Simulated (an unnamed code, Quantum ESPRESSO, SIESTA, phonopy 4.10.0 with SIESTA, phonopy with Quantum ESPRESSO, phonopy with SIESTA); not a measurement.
# NaCl (Fm-3m): what a setting does to phonons from forces, part 3 of 3

Which setting is enough for the force constants of NaCl (Fm-3m)?

Quantum ESPRESSO 7.5; DFT PBEsol, plane waves, GBRV ultrasoft pseudopotentials (first level; the others are named where they enter).

So far, highest optical zone-centre mode (no LO-TO term) (cm⁻¹): step 5 (from forces to phonons, Quantum ESPRESSO PBEsol (own cell)) 167; step 7 (force constants by phonopy, energy shift 0.001 Ry) 175; step 10 (from forces to phonons, energy shift 0.005 Ry) 170; step 13 (force constants by phonopy, energy shift 0.01 Ry) 168; step 16 (from forces to phonons, energy shift 0.02 Ry) 142.

The database entry behind the starting cell differs from later determinations by our own check (an axis about 0.4 % short against later determinations), so it need not match the best structure at ambient conditions.

## Step 18: Displaced cells, energy shift 0.05 Ry

Level of this step: DFT PBEsol, numerical atomic orbitals (SZ), PseudoDojo norm-conserving pseudopotentials converted to PSML (SIESTA).

Input file forces.py:

```python
import os
import numpy as np
from ase.io import read, write
from ase.units import Rydberg
from ase.calculators.siesta import Siesta
from ase.calculators.siesta.parameters import Species
from glob import glob

def calculator(label):
    return Siesta(label='siesta', directory=label, command='mpirun -n 2 siesta < PREFIX.fdf > PREFIX.out', xc='PBEsol', basis_set='SZ',
                  energy_shift=0.05 * Rydberg, mesh_cutoff=800 * Rydberg, spin='non-polarized', pseudo_path=os.path.abspath('pseudo'), symlink_pseudos=True,
                  species=[Species(symbol=e, basis_set='SZ', pseudopotential=e + '.psml') for e in ['Na', 'Cl']],
                  fdf_arguments={'kgrid.MonkhorstPack': ['6 0 0 0.0', '0 6 0 0.0', '0 0 6 0.0'], 'SCF.DM.Tolerance': 1e-6, 'MaxSCFIterations': 200, 'SCF.MustConverge': True,
                                 'ElectronicTemperature': '0.01 eV', 'SCF.Mixer.Weight': 0.2, 'SCF.Mixer.History': 8, 'Diag.ParallelOverK': True,
                                 'Grid.CellSampling': ['0.5 0.5 0.0', '0.5 0.0 0.5', '0.0 0.5 0.5']})

forces = []
for name in sorted(glob('POSCAR-*')):
    atoms = read(name, format='vasp')
    atoms.calc = calculator(name.replace('POSCAR', 'disp'))
    forces.append(atoms.get_forces())
    print(name, 'energy', round(atoms.get_potential_energy(), 6), 'eV  largest force', round(float(abs(forces[-1]).max()), 5), 'eV/A', flush=True)
np.save('forces.npy', np.array(forces))
```

Input file POSCAR:

```
Na Cl
 1.0000000000000000
    -2.8049593000000015    0.0000000000000000    2.8049593000000019
     0.0000000000000000    2.8049593000000019    2.8049593000000015
    -2.8049593000000015    2.8049593000000019    0.0000000000000000
 Na  Cl 
   1   1
Direct
  0.0000000000000000  0.0000000000000000 -0.0000000000000000
  0.5000000000000001  0.5000000000000000  0.5000000000000000
```

Input file displace.py:

```python
import phonopy
from phonopy.interface.calculator import read_crystal_structure, write_supercells_with_displacements

cell, info = read_crystal_structure('POSCAR', interface_mode='vasp')
ph = phonopy.Phonopy(cell, supercell_matrix=[1, 1, 1], primitive_matrix='P')
ph.generate_displacements(distance=0.02)
write_supercells_with_displacements('vasp', ph.supercell, ph.supercells_with_displacements)
ph.save('phonopy_disp.yaml')
print(len(ph.supercells_with_displacements), 'displaced supercells of', len(ph.supercell), 'atoms')
```

Run with:

```sh
python displace.py
python forces.py
```

Log:

```text
POSCAR-001 energy -1677.847335 eV  largest force 0.01263 eV/A
POSCAR-002 energy -1677.847389 eV  largest force 0.01007 eV/A
```

The largest force components lie between 0.010 and 0.013 eV/Å. The forces don't sum to zero: up to 0.0026 eV/Å is left over, a ripple of the grid that the frequencies inherit.

## Step 19: From forces to phonons, energy shift 0.05 Ry

Input file phonons.py:

```python
import numpy as np
import phonopy

ph = phonopy.load('phonopy_disp.yaml', produce_fc=False, is_nac=False)
f = np.load('forces.npy')
ph.forces = f - f.mean(axis=1, keepdims=True)
ph.produce_force_constants()
ph.symmetrize_force_constants()
ph.run_qpoints([[0, 0, 0]])
print('THz', np.round(ph.qpoints.frequencies[0], 3))
ph.set_irreps([0, 0, 0], degeneracy_tolerance=0.05)
ph.show_irreps()
```

Run with:

```sh
python phonons.py
```

Log:

```text
THz [0.    0.    0.    3.639 3.639 3.639]

-------------------------------
  Irreducible representations
-------------------------------
q-point: [0. 0. 0.]
Point group: m-3m
Point group at q-point: m-3m

Original rotation matrices:

     1         2         3         4         5         6
 --------  --------  --------  --------  --------  --------
  1  0  0  -1  0  0   1  1  1  -1 -1 -1   0  1  0   0 -1  0
  0  1  0   0 -1  0   0  0 -1   0  0  1   1  0  0  -1  0  0
  0  0  1   0  0 -1  -1  0  0   1  0  0  -1 -1 -1   1  1  1

     7         8         9        10        11        12
 --------  --------  --------  --------  --------  --------
[...]
13        14        15        16        17        18
 --------  --------  --------  --------  --------  --------
[...]
37        38        39        40        41        42
[...]
43        44        45        46        47        48
[...]
Transformation matrix:

-0.500  0.000 -0.500
 0.000  0.500  0.500
 0.500  0.500  0.000

Rotation matrices after transformation matrix:

[...]
C4        S4       C4^2       sgh       C2        sgd
[...]
C4^2       sgh       C2        sgd       C3        S6
[...]
C2        sgd       C3        S6        C4        S4
[...]
C3        S6        C2        sgd       C3        S6
[...]
C4        S4        C3        S6        C4        S4
[...]
C3        S6        C2        sgd       C3        S6
 --------  --------  --------  --------  --------  --------
[...]
C2        sgd       C3        S6        C4        S4
 --------  --------  --------  --------  --------  --------
[...]
0  0 -1   0  0  1   0  0 -1   0  0  1   0  0 -1   0  0  1
  0 -1  0   0  1  0  -1  0  0   1  0  0   0  1  0   0 -1  0

Character table:

  1 (   0.000): T1u
    ( 3,   0.0) ( 3, 180.0) ( 1,   0.0) ( 1, 180.0) ( 1, 180.0) ( 1,   0.0)
    ( 1,   0.0) ( 1, 180.0) ( 1, 180.0) ( 1,   0.0) ( 1, 180.0) ( 1,   0.0)
    ( 1, 180.0) ( 1,   0.0) ( 1, 180.0) ( 1,   0.0) ( 0,   0.0) ( 0,   0.0)
[...]
4 (   3.639): T1u
[...]
( 0,   0.0) ( 0,   0.0) ( 1, 180.0) ( 1,   0.0) ( 0,   0.0) ( 0,   0.0)
    ( 1, 180.0) ( 1,   0.0) ( 0,   0.0) ( 0,   0.0) ( 1,   0.0) ( 1, 180.0)
```

The highest optical mode goes from 167 cm⁻¹ in the first run to 121 cm⁻¹ in the same cell.

## Step 20: The two compared: Quantum ESPRESSO PBEsol GBRV ultrasoft 45 (own cell) and SIESTA PBEsol SZ, shift 0.05 Ry

Worked out from the results:

| Item | Value |
| --- | --- |
| root-mean-square difference | 45.49 cm⁻¹ |
| largest difference | 45.49 cm⁻¹ |

Optical modes, paired by symmetry label. Frequencies side by side, by row:

```
q (reciprocal lattice)  mode  Quantum ESPRESSO PBEsol GBRV ultrasoft 45 (own cell) (cm⁻¹)  SIESTA PBEsol SZ, shift 0.05 Ry (cm⁻¹)
                 0 0 0     4                                                        166.9                                   121.4
                 0 0 0     5                                                        166.9                                   121.4
                 0 0 0     6                                                        166.9                                   121.4
```

The largest difference on the solved modes is 45.5 cm⁻¹, 27 % of the first level's highest frequency, on a mode that goes from 167 to 121 cm⁻¹.

## Step 21: The ladder

Results are set side by side.

Optical modes at the zone centre, no LO-TO term. Levels:

```
                                               level  volume (Å³/atom)  highest (cm⁻¹)  median (cm⁻¹)  lowest optical (cm⁻¹)  imaginary modes
Quantum ESPRESSO PBEsol GBRV ultrasoft 45 (own cell)             22.07           166.9          166.9                  166.9                0
                    SIESTA PBEsol SZ, shift 0.001 Ry             22.07           174.8          174.8                  174.8                0
                    SIESTA PBEsol SZ, shift 0.005 Ry             22.07           169.8          169.8                  169.8                0
                     SIESTA PBEsol SZ, shift 0.01 Ry             22.07           168.1          168.1                  168.1                0
                     SIESTA PBEsol SZ, shift 0.02 Ry             22.07           141.7          141.7                  141.7                0
                     SIESTA PBEsol SZ, shift 0.05 Ry             22.07           121.4          121.4                  121.4                0
```

The highest mode spans 121.4 to 174.8 cm⁻¹ over the rows.

## Step 22: Outcome

| Item | Value |
| --- | --- |
| space group after relaxation | Fm-3m |
| highest and lowest optical mode, Quantum ESPRESSO PBEsol GBRV ultrasoft 45 (own cell) | 167 and 167 cm⁻¹ |
| highest and lowest optical mode, SIESTA PBEsol SZ, shift 0.001 Ry | 175 and 175 cm⁻¹ |
| highest and lowest optical mode, SIESTA PBEsol SZ, shift 0.005 Ry | 170 and 170 cm⁻¹ |
| highest and lowest optical mode, SIESTA PBEsol SZ, shift 0.01 Ry | 168 and 168 cm⁻¹ |
| highest and lowest optical mode, SIESTA PBEsol SZ, shift 0.02 Ry | 142 and 142 cm⁻¹ |
| highest and lowest optical mode, SIESTA PBEsol SZ, shift 0.05 Ry | 121 and 121 cm⁻¹ |
| highest optical zone-centre mode (no LO-TO term) (first level) | 166.9 cm⁻¹ |

**Reading.** No other member holds the modes within 2 cm⁻¹ of shift 0.001 Ry; the nearest moves one by 4.9 cm⁻¹, so the series doesn't show convergence. Against the plane-wave reference shift 0.001 Ry misses by 4.7 % of its highest frequency (root mean square), an offset that the series doesn't resolve (program, basis, potentials); shift 0.01 Ry comes nearer, at 0.75 %. With Quantum ESPRESSO PBEsol the optical modes of NaCl at the zone centre lie at 167 cm⁻¹, so it is stable at Γ. Without the LO-TO term the highest polar mode is the transverse one. No row of the table has an imaginary mode at the zone centre; other wavevectors were not solved. All members share one cell. These are harmonic frequencies at zero temperature: anharmonic shifts and linewidths and thermal expansion are left out. The unnamed code's run uses PAW files made for PBE under another functional.

[Host names and launcher messages were left out of these logs when they were recorded.]

[Logs are printed without paths, hosts, clocks, repeated set-up lines and the standing remarks that a program may print on its own settings, such as how far it seeks lower states.]

[Hosts, paths, dates, database ids (printed as entryN), source tags and the programs' standing remarks are cut or masked in the printed files.]
